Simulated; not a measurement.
# How well the gap of CdGa2Se4 (I-4) can be computed, part 2 of 2

Wanted: the gap of CdGa2Se4 (I-4) by functionals, hybrids and G0W0, carried to the basis limit, with what remains uncertain.

Density functionals, hybrids, G0W0, plane waves, PAW. Known limits of the many-body steps: not at the basis limit; no spin-orbit coupling.

So far. Step 4 (HSE06): The gap stands +1.17 eV against LDA. Step 5 (Dielectric tensor): One over ε∞ averages 0.13, well under the quarter of exact exchange in PBE0, which by this rule of thumb may open the gap too far.

In doubt: masses and optical values from hybrid runs of this build are listed as unsure (step 9), which bears on the screening that GW takes from such a start.

## Step 6: G0W0, 4×4×4 mesh, 159 empty bands, screening to 54 eV, PAW set soft_1 files

Now the one-shot GW correction: screening in the RPA, then the self-energy of the levels asked for. This step takes PAW set soft_1 files.

This step: G0W0 on LDA, plane waves, PAW; PAW set soft_1.

Contents of input.yaml:

```yaml
crystal:
  lattice:
    - [-2.8715, 2.8715, 5.365]
    - [2.8715, -2.8715, 5.365]
    - [2.8715, 2.8715, -5.365]
  atoms:
    - { symbol: Cd, position: [0.0, 0.0, 0.0] }
    - { symbol: Ga, position: [0.75, 0.25, 0.5] }
    - { symbol: Ga, position: [0.5, 0.5, 0.0] }
    - { symbol: Se, position: [0.3968223944, 0.4127217193, 0.5321185268] }
    - { symbol: Se, position: [0.5872782807, 0.1193968075, -0.0158993249] }
    - { symbol: Se, position: [0.8806031925, 0.8647038676, 0.4678814732] }
    - { symbol: Se, position: [0.1352961324, 0.6031776056, 1.0158993249] }
kpoints:
  mp_grid: { grid: [4, 4, 4] }
hamiltonian:
  xc: lda
  pseudopotentials: { kind: paw, paw: { folder: soft_1 }, xc_functional: pbe }
scf:
  occupations: { method: fixed }
gw:
  n_empty_bands: 159
  ecut_chi: 54
  qp_bands: [v2, c2]
  qp_kpoints: band_edges
  screening: { model: contour_deformation }
```

Command:

```bash
dft run input.yaml --threads 24 --pin off --max-ram 82944MiB --backend cuda --events-out ev --progress --plain --runs-dir out --devices 1 --max-vram 78GiB
```

Numbers of over 12 decimals in the logs are rounded to 6 here.

The program printed:

```text
GPUs: using 1 of 1 available (devices: 1).
[...]
Crystal: 7 atoms, lattice volume = 176.949 Å³
Basis set: ecut = 420 eV, 3457 PW (Γ)
Bands: 66, of which v1, the nominal top of the filled ones, is band 55 counted from 1 (54 counted from 0)
Symmetry: 4 space group operations
[...]
k-points: 14 of 64 (time reversal used)
[...]
1    56      9.2225   -11.0927    -3.4037   -15.5410  0.7724    10.3046    10.2670  root
     1    57      9.4475    -8.3706    -3.6151   -12.7982  0.7833    10.2774    10.2600  root
[...]
13    54      5.5936   -17.4297     2.3999   -14.8700  0.7463     5.4332     5.4338  root
    13    55      5.5936   -17.4297     2.3999   -14.8700  0.7463     5.4332     5.4338  root
    13    56      8.9140    -9.1314    -3.4660   -13.4625  0.7833     9.7987     9.7791  root
    13    57      9.0677    -9.6145    -3.4804   -14.0394  0.7791    10.0383    10.0122  root
[key lines of the parts left out:]
SCF converged after 9 iterations
```

Wall time 8.5 s (1 × NVIDIA GB200 (shared by 2 runs) with 24 threads of Arm Neoverse V2, shared host); peak memory 1.5 GiB; 29 s of CPU time.

This step gave:

```yaml
bands_summed: 214
rpa_eps_infinity_on_this_mesh_eigenvalues: 8.057, 8.369, 8.369
plane_waves_in_the_screening_matrix: 155
g0w0_gap_on_the_mesh: 2.283 eV
k_of_the_valence_top: 0, 0, 0
k_of_the_conduction_bottom: 0, 0, 0
starting_gap_on_the_mesh: 1.287 eV
least_direct_g0w0_gap_on_the_computed_points: 2.283 eV
```

The gap on the mesh goes from 1.29 eV to 2.28 eV, a correction of +1.00 eV. Between the two edge states, bare exchange in place of the xc potential would open the gap by 6.10 eV, and correlation takes back 5.10 eV.

## Step 7: G0W0, 4×4×4 mesh, 450 empty bands, screening to 108 eV, PAW set soft_1 files

Another rung: the empty bands reach about as high as the screening cutoff, so the two stay in balance.

input.yaml: that of step 6 with these lines changed.

```diff
@@ -21,4 +21,4 @@
 gw:
-  n_empty_bands: 159
-  ecut_chi: 54
+  n_empty_bands: 450
+  ecut_chi: 108
   qp_bands: [v2, c2]
```

The program printed:

```text
GPUs: using 1 of 1 available (devices: 1).
[...]
Crystal: 7 atoms, lattice volume = 176.949 Å³
Basis set: ecut = 420 eV, 3457 PW (Γ)
Bands: 66, of which v1, the nominal top of the filled ones, is band 55 counted from 1 (54 counted from 0)
Symmetry: 4 space group operations
[...]
k-points: 14 of 64 (time reversal used)
[...]
1    56      9.2225   -11.0927    -3.7605   -15.5410  0.7694     9.9214     9.9103  root
     1    57      9.4475    -8.3706    -3.8763   -12.7982  0.7818    10.0055     9.9988  root
[...]
13    54      5.5936   -17.4297     2.0726   -14.8700  0.7428     5.0999     5.1065  root
    13    55      5.5936   -17.4297     2.0726   -14.8700  0.7428     5.0999     5.1065  root
    13    56      8.9140    -9.1314    -3.7452   -13.4625  0.7815     9.5071     9.4998  root
    13    57      9.0677    -9.6145    -3.7858   -14.0394  0.7769     9.7159     9.7067  root
[key lines of the parts left out:]
SCF converged after 9 iterations
```

Elapsed: 26 s, on 1 × NVIDIA GB200 (shared by 2 runs) with 24 threads; peak memory 2.3 GiB; 78 s of CPU time.

Numbers from this step:

```
bands summed                                 : 505
RPA ε∞ on this mesh (eigenvalues)            : 7.954, 8.292, 8.292
plane waves in the screening matrix          : 437
G0W0 gap on the mesh                         : 2.346 eV
k of the valence top                         : 0, 0, 0
k of the conduction bottom                   : 0, 0, 0
starting gap on the mesh                     : 1.287 eV
least direct G0W0 gap on the computed points : 2.346 eV
```

Against the run with 4×4×4 mesh, 159 empty bands, screening to 54 eV, PAW set soft_1 files, the gap moves by +0.06 eV.

## Step 8: G0W0, 4×4×4 mesh, 970 empty bands, screening to 180 eV, PAW set soft_1 files

input.yaml: that of step 7 with these lines changed.

```diff
@@ -21,4 +21,4 @@
 gw:
-  n_empty_bands: 450
-  ecut_chi: 108
+  n_empty_bands: 970
+  ecut_chi: 180.0
   qp_bands: [v2, c2]
```

The program printed:

```text
GPUs: using 1 of 1 available (devices: 1).
[...]
Crystal: 7 atoms, lattice volume = 176.949 Å³
Basis set: ecut = 420 eV, 3457 PW (Γ)
Bands: 66, of which v1, the nominal top of the filled ones, is band 55 counted from 1 (54 counted from 0)
Symmetry: 4 space group operations
[...]
k-points: 14 of 64 (time reversal used)
[...]
SCF iter   1: F=—  HF=-37070.924277 eV  |F-HF|=—  |Δ(HF+E_count)|=         —  Δρ=5.37e-2  dr2=5.23e0  ethr=3.10e-3  ⟨swp⟩=4.9  Hψ=2721  notcnv=0  defer=121
[...]
SCF iter   9: F=-37068.978878 eV  HF=-37068.978878 eV  |F-HF|=2.37e-8  |Δ(HF+E_count)|=   3.99e-7  Δρ=5.68e-6  dr2=5.96e-8  ethr=9.09e-11  ⟨swp⟩=10.9  Hψ=4193  notcnv=0
SCF 1 converged in 9 iterations: F = -37068.978878 eV  dr2 = 5.96e-8
[...]
SCF converged after 9 iterations
[...]
0    54      6.4454   -18.6499     1.4421   -16.6224  0.7569     5.8522     5.8600  root
     0    55      6.4454   -18.6499     1.4421   -16.6224  0.7569     5.8522     5.8600  root
     0    56      7.7320   -10.3393    -3.5888   -14.4087  0.7854     8.2164     8.2125  root
     0    57      9.3194    -8.9819    -3.9850   -13.4376  0.7778     9.7947     9.7901  root
     1    54      5.7909   -17.2540     1.7650   -14.8693  0.7453     5.1603     5.1711  root
     1    55      6.2771   -18.3631     1.5591   -16.2001  0.7535     5.6643     5.6732  root
     1    56      9.2225   -11.0927    -3.9454   -15.5410  0.7690     9.7307     9.7253  root
     1    57      9.4475    -8.3706    -3.9925   -12.7982  0.7816     9.8865     9.8826  root
     2    54      5.9996   -17.9045     1.6563   -15.6407  0.7506     5.3827     5.3922  root
     2    55      6.0807   -17.9226     1.6918   -15.6168  0.7485     5.4568     5.4667  root
     2    56      8.4506    -9.8605    -3.8572   -14.2242  0.7836     8.9618     8.9570  root
     2    57      8.8015    -9.8527    -3.8303   -14.1780  0.7782     9.3013     9.2965  root
     3    54      6.0241   -18.0811     1.5716   -15.9148  0.7530     5.4207     5.4295  root
     3    55      6.2782   -18.0503     1.5376   -15.9148  0.7534     5.6716     5.6803  root
     3    56      9.0072   -11.2397    -3.7887   -15.4955  0.7725     9.4785     9.4742  root
     3    57      9.7900    -9.4997    -4.1500   -14.1440  0.7712    10.2898    10.2841  root
     4    54      5.7209   -17.8175     1.8101   -15.3859  0.7464     5.0886     5.0993  root
     4    55      6.0480   -17.7221     1.6961   -15.4064  0.7484     5.4183     5.4285  root
     4    56      9.1972   -10.5787    -3.9543   -15.0395  0.7725     9.7091     9.7037  root
     4    57      9.4828   -10.3185    -4.1087   -14.9565  0.7710    10.0184    10.0121  root
     5    54      5.8439   -17.8467     1.7447   -15.4850  0.7478     5.2167     5.2269  root
     5    55      6.0556   -17.8462     1.6847   -15.5469  0.7493     5.4313     5.4412  root
     5    56      9.1870   -10.5476    -3.9541   -15.0095  0.7728     9.7002     9.6948  root
     5    57      9.4379   -10.2499    -4.0563   -14.8158  0.7715     9.9532     9.9475  root
[...]
11    54      5.7643   -17.9543     1.7202   -15.6256  0.7495     5.1462     5.1560  root
    11    55      6.1407   -17.8604     1.7034   -15.5336  0.7489     5.5072     5.5174  root
    11    56      9.4852   -10.3910    -4.1128   -15.0364  0.7688    10.0242    10.0177  root
    11    57      9.9830   -10.1691    -4.3647   -15.1025  0.7649    10.5600    10.5517  root
    13    54      5.5936   -17.4297     1.9208   -14.8700  0.7423     4.9426     4.9547  root
    13    55      5.5936   -17.4297     1.9208   -14.8700  0.7423     4.9426     4.9547  root
    13    56      8.9140    -9.1314    -3.8698   -13.4625  0.7813     9.3794     9.3752  root
    13    57      9.0677    -9.6145    -3.9279   -14.0394  0.7767     9.5698     9.5647  root
```

The job ended after 1.9 min (1 × NVIDIA GB200 (shared by 2 runs) with 24 threads; peak memory 4.6 GiB; 4.4 min of CPU time).

Numbers from this step:

```yaml
bands_summed: 1025
rpa_eps_infinity_on_this_mesh_eigenvalues: 7.954, 8.291, 8.291
plane_waves_in_the_screening_matrix: 975
q_points_in_the_mesh: 64
g0w0_gap_on_the_mesh: 2.353 eV
k_of_the_valence_top: 0, 0, 0
k_of_the_conduction_bottom: 0, 0, 0
starting_gap_on_the_mesh: 1.287 eV
z_at_the_valence_top: 0.7569
z_at_the_conduction_bottom: 0.7854
least_direct_g0w0_gap_on_the_computed_points: 2.353 eV
```

Against the run with 4×4×4 mesh, 450 empty bands, screening to 108 eV, PAW set soft_1 files, the gap moves by +0.006 eV.

Limits: finite bands, cutoff and mesh; no spin-orbit coupling. v1 is the top filled band, c1 the lowest empty one. Levels before and after the correction, in eV, zero at the valence-band top of each column:

|  | conduction bottom | valence top |
| --- | --- | --- |
| Kohn-Sham | 1.29 | 0.00 |
| G0W0 | 2.35 | 0.00 |

|  | level | occupation | energy (eV) |
| --- | --- | --- | --- |
| Kohn-Sham | Γ v2-v1 | 2 | 0.000 |
| Kohn-Sham | Γ c1 | 0 | 1.287 |
| Kohn-Sham | Γ c2 | 0 | 2.874 |
| G0W0 | Γ v2-v1 | 2 | 0.000 |
| G0W0 | Γ c1 | 0 | 2.353 |
| G0W0 | Γ c2 | 0 | 3.930 |

How the two edges are built up, in eV (the quasiparticle level is the starting level plus Σx plus Σc less Vxc):

| run | edge | start | Σx | Σc | Vxc | Z | QP |
| --- | --- | --- | --- | --- | --- | --- | --- |
| 214 bands | valence top | 6.45 | -18.65 | 1.99 | -16.62 | 0.76 | 6.41 |
| 214 bands | conduction bottom | 7.73 | -10.34 | -3.11 | -14.41 | 0.79 | 8.69 |
| 505 bands | valence top | 6.45 | -18.65 | 1.62 | -16.62 | 0.76 | 6.04 |
| 505 bands | conduction bottom | 7.73 | -10.34 | -3.42 | -14.41 | 0.79 | 8.38 |
| 1025 bands | valence top | 6.45 | -18.65 | 1.44 | -16.62 | 0.76 | 5.86 |
| 1025 bands | conduction bottom | 7.73 | -10.34 | -3.59 | -14.41 | 0.79 | 8.21 |

## Step 9: G0W0@HSE06, 4×4×4 mesh, 450 empty bands, screening to 108 eV, PAW set soft_1 files

One-shot GW remembers its start. Another functional's orbitals and levels show by how much. Bands and cutoff differ from the step before, so it is read against an earlier run that matches them.

This step: G0W0 on HSE06, plane waves, PAW; PAW set soft_1.

input.yaml: that of step 8 with these lines changed.

```diff
@@ -16,4 +16,4 @@
 hamiltonian:
-  xc: lda
-  pseudopotentials: { kind: paw, paw: { folder: soft_1 }, xc_functional: pbe }
+  xc: hse06
+  pseudopotentials: { kind: paw, paw: { folder: soft_1 } }
 scf:
@@ -21,4 +21,4 @@
 gw:
-  n_empty_bands: 970
-  ecut_chi: 180.0
+  n_empty_bands: 450
+  ecut_chi: 108
   qp_bands: [v2, c2]
```

The program printed:

```text
GPUs: using 1 of 1 available (devices: 1).
[...]
Crystal: 7 atoms, lattice volume = 176.949 Å³
Basis set: ecut = 420 eV, 3457 PW (Γ)
Bands: 66, of which v1, the nominal top of the filled ones, is band 55 counted from 1 (54 counted from 0)
Symmetry: 4 space group operations
[...]
k-points: 14 of 64 (time reversal used)
[...]
1    55      5.9900   -18.3296     1.6463   -16.3865  0.7908     5.6923     5.6932  root
     1    56     10.0898   -10.4462    -3.6457   -14.3693  0.8050    10.3680    10.3673  root
     1    57     10.2395    -7.7683    -3.6403   -11.5312  0.8159    10.3623    10.3621  root
[...]
13    54      5.2458   -17.4874     1.9267   -15.2343  0.7818     4.9180     4.9195  root
    13    55      5.2458   -17.4874     1.9267   -15.2343  0.7818     4.9180     4.9195  root
    13    56      9.6951    -8.6189    -3.5417   -12.3552  0.8147     9.8899     9.8896  root
    13    57      9.8743    -9.0097    -3.5775   -12.8176  0.8115    10.1052    10.1047  root
```

Elapsed: 53 s, on 1 × NVIDIA GB200 (shared by 2 runs) with 24 threads; peak memory 2.7 GiB.

Numbers from this step:

```
bands summed                                 : 505
RPA ε∞ on this mesh (eigenvalues)            : 5.482, 5.492, 5.492
plane waves in the screening matrix          : 437
G0W0 gap on the mesh                         : 2.943 eV
k of the valence top                         : 0, 0, 0
k of the conduction bottom                   : 0, 0, 0
starting gap on the mesh                     : 2.460 eV
least direct G0W0 gap on the computed points : 2.943 eV
```

Against the run with 4×4×4 mesh, 450 empty bands, screening to 108 eV, PAW set soft_1 files on LDA, the gap moves by +0.60 eV, while the start moved by +1.17 eV.

## Step 10: G0W0@LDA, 4×4×4 mesh, 450 empty bands, screening to 108 eV, plasmon pole, PAW set soft_1 files

A plasmon pole stands in for the full frequency dependence of the screening; this run shows what that costs in accuracy.

This step: G0W0 on LDA, plane waves, PAW; PAW set soft_1.

input.yaml: that of step 9 with these lines changed.

```diff
@@ -16,4 +16,4 @@
 hamiltonian:
-  xc: hse06
-  pseudopotentials: { kind: paw, paw: { folder: soft_1 } }
+  xc: lda
+  pseudopotentials: { kind: paw, paw: { folder: soft_1 }, xc_functional: pbe }
 scf:
@@ -25,2 +25,2 @@
   qp_kpoints: band_edges
-  screening: { model: contour_deformation }
+  screening: { model: godby_needs }
```

The program printed:

```text
GPUs: using 1 of 1 available (devices: 1).
[...]
Crystal: 7 atoms, lattice volume = 176.949 Å³
Basis set: ecut = 420 eV, 3457 PW (Γ)
Bands: 66, of which v1, the nominal top of the filled ones, is band 55 counted from 1 (54 counted from 0)
Symmetry: 4 space group operations
[...]
k-points: 14 of 64 (time reversal used)
[...]
1    56      9.2225   -11.0927    -3.6967   -15.5410  0.7999     9.9772     9.9741  root
     1    57      9.4475    -8.3706    -3.8648   -12.7982  0.8103    10.0122    10.0103  root
[...]
13    54      5.5936   -17.4297     2.0288   -14.8700  0.7858     5.0608     5.0627  root
    13    55      5.5936   -17.4297     2.0288   -14.8700  0.7858     5.0608     5.0627  root
    13    56      8.9140    -9.1314    -3.7299   -13.4625  0.8089     9.5172     9.5152  root
    13    57      9.0677    -9.6145    -3.7529   -14.0394  0.8056     9.7423     9.7397  root
[key lines of the parts left out:]
SCF converged after 9 iterations
```

Wall time 17 s (1 × NVIDIA GB200 (shared by 2 runs) with 24 threads); peak memory 3.1 GiB; 2.6 min of CPU time.

Numbers from this step:

```yaml
bands_summed: 505
plasmon_pole_fit_frequency: 29.28 eV
rpa_eps_infinity_on_this_mesh_eigenvalues: 7.954, 8.292, 8.292
plane_waves_in_the_screening_matrix: 437
g0w0_gap_on_the_mesh: 2.386 eV
k_of_the_valence_top: 0, 0, 0
k_of_the_conduction_bottom: 0, 0, 0
starting_gap_on_the_mesh: 1.287 eV
least_direct_g0w0_gap_on_the_computed_points: 2.386 eV
```

Against the run with 4×4×4 mesh, 450 empty bands, screening to 108 eV, PAW set soft_1 files, the gap moves by +0.04 eV.

## Step 11: The ladder

Times are wall times on 1 × NVIDIA GB200 (shared by 2 runs) with 24 threads of Arm Neoverse V2, shared host, good to a factor of about two. G0W0 rows are gaps on the mesh, lowered by the amount that the mesh misses the start's edges, a rough step that assumes the same correction there.

| level | gap (eV) | least direct gap (eV) | time |
| --- | --- | --- | --- |
| LDA | 1.29 | 1.29 | 1.8 s |
| LDA+SOC | 1.15 | 1.15 | 3.3 s |
| HSE06 | 2.46 | 2.46 | 9.9 s |
| G0W0@LDA (159 empty bands) | 2.28 | - | 8.5 s |
| G0W0@LDA (450 empty bands) | 2.35 | - | 26 s |
| G0W0@LDA (970 empty bands) | 2.35 | - | 1.9 min |
| G0W0@HSE06 (450 empty bands) | 2.94 | - | 53 s |
| G0W0@LDA (450 empty bands, plasmon pole) | 2.39 | - | 17 s |

## Step 12: Adding up the best estimate

| term | eV | running total (eV) |
| --- | --- | --- |
| G0W0 on the mesh, top rung | 2.353 | 2.353 |
| to the limit, by a line in one over the bands through the two top rungs | +0.006 | 2.359 |
| spin-orbit change, from LDA | −0.137 | 2.222 |

Changes that are not added in, each against a run with equal bands and cutoff:

| change | eV |
| --- | --- |
| start HSE06 | +0.60 |
| plasmon pole in place of full frequency | +0.04 |

## Step 13: Summary of results

```json
{
  "LDA gap": "1.29 eV, direct",
  "HSE06": "2.46 eV",
  "G0W0, top rung on the mesh": "2.35 eV",
  "best estimate, G0W0@LDA with spin-orbit change": "2.22 eV",
  "GW settings of the top rung": "4×4×4 mesh, 970 empty bands, screening to 180 eV, PAW set soft_1 files",
  "known limits": "one-shot GW, static lattice; one k mesh, untested"
}
```

The best estimate for G0W0@LDA is 2.22 eV, direct on the mesh, against 1.15 eV at the start (both with spin-orbit coupling). The pair of rungs below gives a limit +0.03 eV away. Of the changes left open the largest, +0.60 eV, comes from starting at HSE06. Among the functionals HSE06 comes nearest: +0.10 eV from the estimate without its spin-orbit term (2.36 eV). The RPA ε∞ on the GW mesh averages 8.2 against 7.8 from perturbation theory, which takes a denser mesh of its own and holds the xc response as well. All runs took 4.2 min, 87 % of it in G0W0.

[Paths, hosts, dates, memory and timing lines, banners, echoed tables and standing remarks are left out of the program output.]

[Logs are printed without paths, hosts, clocks, repeated set-up lines and the standing remarks that a program may print on its own settings, such as how far it seeks lower states.]

[Runs of the session that timed out or met a known fault of the program may be left out.]

[Cells called generated may have been cut or substituted from an entry of the Crystallography Open Database or the Materials Project.]

[Hosts, paths, dates, database ids (printed as entryN), source tags and the programs' standing remarks are cut or masked in the printed files.]
